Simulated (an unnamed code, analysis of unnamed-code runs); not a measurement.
# Preparing LiNbF6 (R-3) as a host crystal, part 2 of 3

Aim: the runs on the perfect crystal LiNbF6 (R-3) that a defect calculation needs first.

unnamed code; plane-wave PAW DFT, PBEsol; single point of the host's primitive cell on a dense mesh (the session's first sound run).

So far: Set-up; Primitive cell on a dense mesh; Self-consistent run.

### Step 4. Defect free supercell relaxed from its symmetric sites

This cell, the one that will hold the defects, is built from the relaxed host. Its coarser k-points can move the atoms a little, so it is relaxed from the symmetric sites, as the reference for the test of stability.

This step: plane-wave PAW DFT, PBEsol; relaxation of the defect-free supercell from its symmetric sites (unnamed code).

Contents of pristine.symmetric/input.yaml:

```yaml
crystal:
  lattice:
    - [5.5582831608, 3.2090763124, 9.0824232558]
    - [-5.5582831608, 3.2090763124, 9.0824232558]
    - [0.0, -6.4181525251, 9.0824232911]
  atoms:
    - { symbol: Li, position: [0.25, 0.25, 0.25] }
    - { symbol: Nb, position: [0.0, 0.0, 0.0] }
    - { symbol: F, position: [0.1209696502, 0.3801561552, 0.3779706982] }
    - { symbol: F, position: [0.3801561552, 0.3779706982, 0.1209696502] }
    - { symbol: F, position: [0.3779706982, 0.1209696502, 0.3801561552] }
    - { symbol: F, position: [0.3790303498, 0.1198438448, 0.1220293018] }
    - { symbol: F, position: [0.1198438448, 0.1220293018, 0.3790303498] }
    - { symbol: F, position: [0.1220293018, 0.3790303498, 0.1198438448] }
    - { symbol: Li, position: [0.25, 0.25, 0.75] }
    - { symbol: Nb, position: [0.0, 0.0, 0.5] }
    - { symbol: F, position: [0.1209696502, 0.3801561552, 0.8779706982] }
    - { symbol: F, position: [0.3801561552, 0.3779706982, 0.6209696502] }
    - { symbol: F, position: [0.3779706982, 0.1209696502, 0.8801561552] }
    - { symbol: F, position: [0.3790303498, 0.1198438448, 0.6220293018] }
    - { symbol: F, position: [0.1198438448, 0.1220293018, 0.8790303498] }
    - { symbol: F, position: [0.1220293018, 0.3790303498, 0.6198438448] }
    - { symbol: Li, position: [0.25, 0.75, 0.25] }
    - { symbol: Nb, position: [0.0, 0.5, 0.0] }
    - { symbol: F, position: [0.1209696502, 0.8801561552, 0.3779706982] }
    - { symbol: F, position: [0.3801561552, 0.8779706982, 0.1209696502] }
    - { symbol: F, position: [0.3779706982, 0.6209696502, 0.3801561552] }
    - { symbol: F, position: [0.3790303498, 0.6198438448, 0.1220293018] }
    - { symbol: F, position: [0.1198438448, 0.6220293018, 0.3790303498] }
    - { symbol: F, position: [0.1220293018, 0.8790303498, 0.1198438448] }
    - { symbol: Li, position: [0.25, 0.75, 0.75] }
    - { symbol: Nb, position: [0.0, 0.5, 0.5] }
    - { symbol: F, position: [0.1209696502, 0.8801561552, 0.8779706982] }
    - { symbol: F, position: [0.3801561552, 0.8779706982, 0.6209696502] }
    - { symbol: F, position: [0.3779706982, 0.6209696502, 0.8801561552] }
    - { symbol: F, position: [0.3790303498, 0.6198438448, 0.6220293018] }
    - { symbol: F, position: [0.1198438448, 0.6220293018, 0.8790303498] }
    - { symbol: F, position: [0.1220293018, 0.8790303498, 0.6198438448] }
    - { symbol: Li, position: [0.75, 0.25, 0.25] }
    - { symbol: Nb, position: [0.5, 0.0, 0.0] }
    - { symbol: F, position: [0.6209696502, 0.3801561552, 0.3779706982] }
    - { symbol: F, position: [0.8801561552, 0.3779706982, 0.1209696502] }
    - { symbol: F, position: [0.8779706982, 0.1209696502, 0.3801561552] }
    - { symbol: F, position: [0.8790303498, 0.1198438448, 0.1220293018] }
    - { symbol: F, position: [0.6198438448, 0.1220293018, 0.3790303498] }
    - { symbol: F, position: [0.6220293018, 0.3790303498, 0.1198438448] }
    - { symbol: Li, position: [0.75, 0.25, 0.75] }
    - { symbol: Nb, position: [0.5, 0.0, 0.5] }
    - { symbol: F, position: [0.6209696502, 0.3801561552, 0.8779706982] }
    - { symbol: F, position: [0.8801561552, 0.3779706982, 0.6209696502] }
    - { symbol: F, position: [0.8779706982, 0.1209696502, 0.8801561552] }
    - { symbol: F, position: [0.8790303498, 0.1198438448, 0.6220293018] }
    - { symbol: F, position: [0.6198438448, 0.1220293018, 0.8790303498] }
    - { symbol: F, position: [0.6220293018, 0.3790303498, 0.6198438448] }
    - { symbol: Li, position: [0.75, 0.75, 0.25] }
    - { symbol: Nb, position: [0.5, 0.5, 0.0] }
    - { symbol: F, position: [0.6209696502, 0.8801561552, 0.3779706982] }
    - { symbol: F, position: [0.8801561552, 0.8779706982, 0.1209696502] }
    - { symbol: F, position: [0.8779706982, 0.6209696502, 0.3801561552] }
    - { symbol: F, position: [0.8790303498, 0.6198438448, 0.1220293018] }
    - { symbol: F, position: [0.6198438448, 0.6220293018, 0.3790303498] }
    - { symbol: F, position: [0.6220293018, 0.8790303498, 0.1198438448] }
    - { symbol: Li, position: [0.75, 0.75, 0.75] }
    - { symbol: Nb, position: [0.5, 0.5, 0.5] }
    - { symbol: F, position: [0.6209696502, 0.8801561552, 0.8779706982] }
    - { symbol: F, position: [0.8801561552, 0.8779706982, 0.6209696502] }
    - { symbol: F, position: [0.8779706982, 0.6209696502, 0.8801561552] }
    - { symbol: F, position: [0.8790303498, 0.6198438448, 0.6220293018] }
    - { symbol: F, position: [0.6198438448, 0.6220293018, 0.8790303498] }
    - { symbol: F, position: [0.6220293018, 0.8790303498, 0.6198438448] }
basis:
  ecutwfc: 420
  xc_grid: 2
hamiltonian:
  xc: pbesol
kpoints:
  mp_grid: { grid: [1, 1, 1] }
scf:
  occupations: { method: fermi_dirac, width: 0.01 }
  max_iter: 80
output:
  forces: true
relax:
  f_tol: 0.01
  max_steps: 60
  escape_saddle: false
checkpoint:
  write: "../pristine.symmetric.run"
  compress: false
  write_wavefunctions: false
  write_every: 100000
```

The run is started by

```bash
dft run input.yaml --threads 4 --pin off --max-ram 7536MiB --backend cpu --events-out ev --progress --plain --runs-dir out
```

Numbers of over 12 decimals in the logs are rounded to 6 here.

What it wrote:

```text
[... repeated set-up lines and file paths are left out, and long positions are rounded to six places ...]
[...]
Crystal: 64 atoms, lattice volume = 972.017 Å³
Basis set: ecut = 420 eV, 18907 PW (Γ), exchange–correlation on 150×150×150 points (8 copies of the dense FFT grid, shifted against one another)
Bands: 296, of which v1, the nominal top of the filled ones, is band 232 counted from 1 (231 counted from 0)
Symmetry: 48 space group operations
[...]
k-points: 1
[...]
SCF iter   1: F=—  HF=-76076.652806 eV  |F-HF|=—  |Δ(HF+E_count)|=         —  Δρ=1.37e-2  dr2=1.38e0  ethr=1.77e-3  ⟨swp⟩=6.0  Hψ=1096  notcnv=0  defer=6
[...]
SCF iter   7: F=-76076.323201 eV  HF=-76076.323201 eV  |F-HF|=1.02e-7  |Δ(HF+E_count)|=   1.92e-6  Δρ=3.20e-6  dr2=1.80e-7  ethr=5.39e-10  ⟨swp⟩=3.0  Hψ=748  notcnv=0
SCF 1 converged in 7 iterations: F = -76076.323201 eV  dr2 = 1.80e-7
[...]
relax step   1: F+E_penalty+E_count = -76076.32320062 eV  Δ(F+E_penalty+E_count) = +0.000e0 eV  max|allowed force component| = 9.934e-3 eV/Å  Δτ_max = 0.0000 Å  (7 SCF iters, dr2 threshold 2.50e-6 eV, accepted)
[...]
iter 1 solved again at ethr=3.87e-11 eV; its pass at ethr=3.10e-3 eV (dr2=1.80e-7 eV) is discarded
[...]
SCF iter   2: F=-76076.323201 eV  HF=-76076.323201 eV  |F-HF|=5.11e-8  |Δ(HF+E_count)|=   5.84e-8  Δρ=2.10e-6  dr2=9.22e-8  ethr=2.16e-11  ⟨swp⟩=2.0  Hψ=738  notcnv=0
SCF 2 converged in 2 iterations: F = -76076.323201 eV  dr2 = 9.22e-8
relax step   2: F+E_penalty+E_count = -76076.32320063 eV  Δ(F+E_penalty+E_count) = -7.087e-9 eV  max|allowed force component| = 9.928e-3 eV/Å  Δτ_max = 0.0000 Å  (2 SCF iters, accepted)
SCF converged after 2 iterations
Free energy (F): -76076.323201 eV
[...]
Internal energy: -76076.323201 eV  (E = F + TS)
E sigma→0 (E₀):  -76076.323201 eV
Fermi energy:    1.673206 eV
[...]
--- Forces (eV/Å), atoms counted from 1 ---
  atom   1  Li     0.00000000    -0.00000000    -0.00000000
  atom   2  Nb    -0.00000000     0.00000000     0.00000000
  atom   3  F     -0.00857664    -0.00500073     0.00694843
  atom   4  F     -0.00004244     0.00992795     0.00694843
  atom   5  F      0.00861908    -0.00492722     0.00694843
  atom   6  F      0.00857664     0.00500073    -0.00694843
  atom   7  F      0.00004244    -0.00992795    -0.00694843
  atom   8  F     -0.00861908     0.00492722    -0.00694843
  atom   9  Li    -0.00000000     0.00000000    -0.00000000
  atom  10  Nb     0.00000000    -0.00000000     0.00000000
  atom  11  F     -0.00857664    -0.00500073     0.00694843
  atom  12  F     -0.00004244     0.00992795     0.00694843
  atom  13  F      0.00861908    -0.00492722     0.00694843
  atom  14  F      0.00857664     0.00500073    -0.00694843
  atom  15  F      0.00004244    -0.00992795    -0.00694843
  atom  16  F     -0.00861908     0.00492722    -0.00694843
  atom  17  Li    -0.00000000     0.00000000    -0.00000000
  atom  18  Nb    -0.00000000    -0.00000000    -0.00000000
  atom  19  F     -0.00857664    -0.00500073     0.00694843
  atom  20  F     -0.00004244     0.00992795     0.00694843
  atom  21  F      0.00861908    -0.00492722     0.00694843
  atom  22  F      0.00857664     0.00500073    -0.00694843
  atom  23  F      0.00004244    -0.00992795    -0.00694843
  atom  24  F     -0.00861908     0.00492722    -0.00694843
  atom  25  Li    -0.00000000     0.00000000    -0.00000000
  atom  26  Nb    -0.00000000     0.00000000    -0.00000000
  atom  27  F     -0.00857664    -0.00500073     0.00694843
  atom  28  F     -0.00004244     0.00992795     0.00694843
  atom  29  F      0.00861908    -0.00492722     0.00694843
  atom  30  F      0.00857664     0.00500073    -0.00694843
  atom  31  F      0.00004244    -0.00992795    -0.00694843
  atom  32  F     -0.00861908     0.00492722    -0.00694843
  atom  33  Li     0.00000000     0.00000000     0.00000000
  atom  34  Nb    -0.00000000    -0.00000000     0.00000000
  atom  35  F     -0.00857664    -0.00500073     0.00694843
  atom  36  F     -0.00004244     0.00992795     0.00694843
  atom  37  F      0.00861908    -0.00492722     0.00694843
  atom  38  F      0.00857664     0.00500073    -0.00694843
  atom  39  F      0.00004244    -0.00992795    -0.00694843
  atom  40  F     -0.00861908     0.00492722    -0.00694843
[...]
atom  53  F      0.00861908    -0.00492722     0.00694843
  atom  54  F      0.00857664     0.00500073    -0.00694843
  atom  55  F      0.00004244    -0.00992795    -0.00694843
  atom  56  F     -0.00861908     0.00492722    -0.00694843
  atom  57  Li    -0.00000000     0.00000000     0.00000000
  atom  58  Nb    -0.00000000     0.00000000    -0.00000000
  atom  59  F     -0.00857664    -0.00500073     0.00694843
  atom  60  F     -0.00004244     0.00992795     0.00694843
  atom  61  F      0.00861908    -0.00492722     0.00694843
  atom  62  F      0.00857664     0.00500073    -0.00694843
  atom  63  F      0.00004244    -0.00992795    -0.00694843
  atom  64  F     -0.00861908     0.00492722    -0.00694843
  max |Σ_I F_I| component: 1.99e-17 eV/Å
--- Relaxed structure (2 steps of the walk, 2 accepted, 0 SCFs on fresh bases) ---
  F+E_penalty+E_count = -76076.32320063 eV   max|allowed force component| = 9.928e-3 eV/Å
  atoms:
    - { symbol: Li, position: [0.250000, 0.250000, 0.250000] }
    - { symbol: Nb, position: [0.0, 0.0, 0.0] }
    - { symbol: F, position: [0.120970, 0.3801561552, 0.377971] }
    - { symbol: F, position: [0.380156, 0.377971, 0.120970] }
    - { symbol: F, position: [0.377971, 0.120970, 0.380156] }
    - { symbol: F, position: [0.3790303498, 0.119844, 0.1220293018] }
    - { symbol: F, position: [0.119844, 0.122029, 0.3790303498] }
    - { symbol: F, position: [0.122029, 0.3790303498, 0.1198438448] }
    - { symbol: Li, position: [0.250000, 0.250000, 0.75] }
    - { symbol: Nb, position: [2.7755575615628914e-17, 2.7755575615628914e-17, 0.5] }
    - { symbol: F, position: [0.120970, 0.3801561552, 0.877971] }
    - { symbol: F, position: [0.380156, 0.377971, 0.620970] }
    - { symbol: F, position: [0.377971, 0.120970, 0.8801561552] }
    - { symbol: F, position: [0.379030, 0.119844, 0.6220293018] }
    - { symbol: F, position: [0.119844, 0.122029, 0.879030] }
    - { symbol: F, position: [0.122029, 0.379030, 0.619844] }
    - { symbol: Li, position: [0.250000, 0.750000, 0.250000] }
    - { symbol: Nb, position: [2.7755575615628914e-17, 0.5, 2.7755575615628914e-17] }
    - { symbol: F, position: [0.1209696502, 0.880156, 0.377971] }
    - { symbol: F, position: [0.380156, 0.877971, 0.1209696502] }
    - { symbol: F, position: [0.377971, 0.6209696502, 0.380156] }
    - { symbol: F, position: [0.379030, 0.619844, 0.122029] }
    - { symbol: F, position: [0.119844, 0.6220293018, 0.3790303498] }
    - { symbol: F, position: [0.122029, 0.879030, 0.119844] }
    - { symbol: Li, position: [0.250000, 0.750000, 0.75] }
    - { symbol: Nb, position: [5.551115123125783e-17, 0.5, 0.5] }
    - { symbol: F, position: [0.120970, 0.880156, 0.8779706982] }
    - { symbol: F, position: [0.380156, 0.877971, 0.6209696502] }
    - { symbol: F, position: [0.377971, 0.620970, 0.8801561552] }
    - { symbol: F, position: [0.3790303498, 0.619844, 0.622029] }
    - { symbol: F, position: [0.119844, 0.6220293018, 0.8790303498] }
    - { symbol: F, position: [0.122029, 0.8790303498, 0.6198438448] }
    - { symbol: Li, position: [0.750000, 0.250000, 0.250000] }
    - { symbol: Nb, position: [0.5, 2.7755575615628914e-17, 2.7755575615628914e-17] }
    - { symbol: F, position: [0.620970, 0.380156, 0.377971] }
    - { symbol: F, position: [0.880156, 0.377971, 0.1209696502] }
    - { symbol: F, position: [0.8779706982, 0.120970, 0.380156] }
    - { symbol: F, position: [0.8790303498, 0.119844, 0.122029] }
    - { symbol: F, position: [0.619844, 0.122029, 0.3790303498] }
    - { symbol: F, position: [0.6220293018, 0.379030, 0.119844] }
    - { symbol: Li, position: [0.750000, 0.250000, 0.75] }
    - { symbol: Nb, position: [0.5, 5.551115123125783e-17, 0.5] }
    - { symbol: F, position: [0.620970, 0.380156, 0.8779706982] }
    - { symbol: F, position: [0.880156, 0.377971, 0.6209696502] }
    - { symbol: F, position: [0.877971, 0.120970, 0.8801561552] }
    - { symbol: F, position: [0.8790303498, 0.119844, 0.622029] }
    - { symbol: F, position: [0.619844, 0.122029, 0.8790303498] }
    - { symbol: F, position: [0.6220293018, 0.379030, 0.6198438448] }
    - { symbol: Li, position: [0.750000, 0.750000, 0.250000] }
    - { symbol: Nb, position: [0.5, 0.5, 5.551115123125783e-17] }
    - { symbol: F, position: [0.6209696502, 0.880156, 0.377971] }
    - { symbol: F, position: [0.880156, 0.8779706982, 0.120970] }
    - { symbol: F, position: [0.8779706982, 0.620970, 0.380156] }
    - { symbol: F, position: [0.879030, 0.619844, 0.122029] }
    - { symbol: F, position: [0.619844, 0.622029, 0.379030] }
    - { symbol: F, position: [0.6220293018, 0.879030, 0.119844] }
    - { symbol: Li, position: [0.750000, 0.750000, 0.750000] }
    - { symbol: Nb, position: [0.500000, 0.500000, 0.500000] }
    - { symbol: F, position: [0.620970, 0.880156, 0.877971] }
    - { symbol: F, position: [0.880156, 0.877971, 0.6209696502] }
    - { symbol: F, position: [0.8779706982, 0.620970, 0.8801561552] }
    - { symbol: F, position: [0.8790303498, 0.6198438448, 0.6220293018] }
    - { symbol: F, position: [0.619844, 0.622029, 0.879030] }
    - { symbol: F, position: [0.6220293018, 0.879030, 0.6198438448] }
```

Run time: 6.3 s. Hardware: 4 threads of Arm Neoverse V2, shared host; peak memory 1.3 GiB.

No atom moved by 0.005 Å in the relaxation.

(Continued in part 3 of 3.)

[Logs are printed without paths, hosts, clocks, repeated set-up lines and the standing remarks that a program may print on its own settings, such as how far it seeks lower states.]

[Hosts, paths, dates, database ids (printed as entryN), source tags and the programs' standing remarks are cut or masked in the printed files.]

[Runs of the host that timed out are not shown.]

[For some hosts the program warned that the k-mesh of the response run may be too coarse for force constants and the static dielectric constant; such warnings are not always shown.]
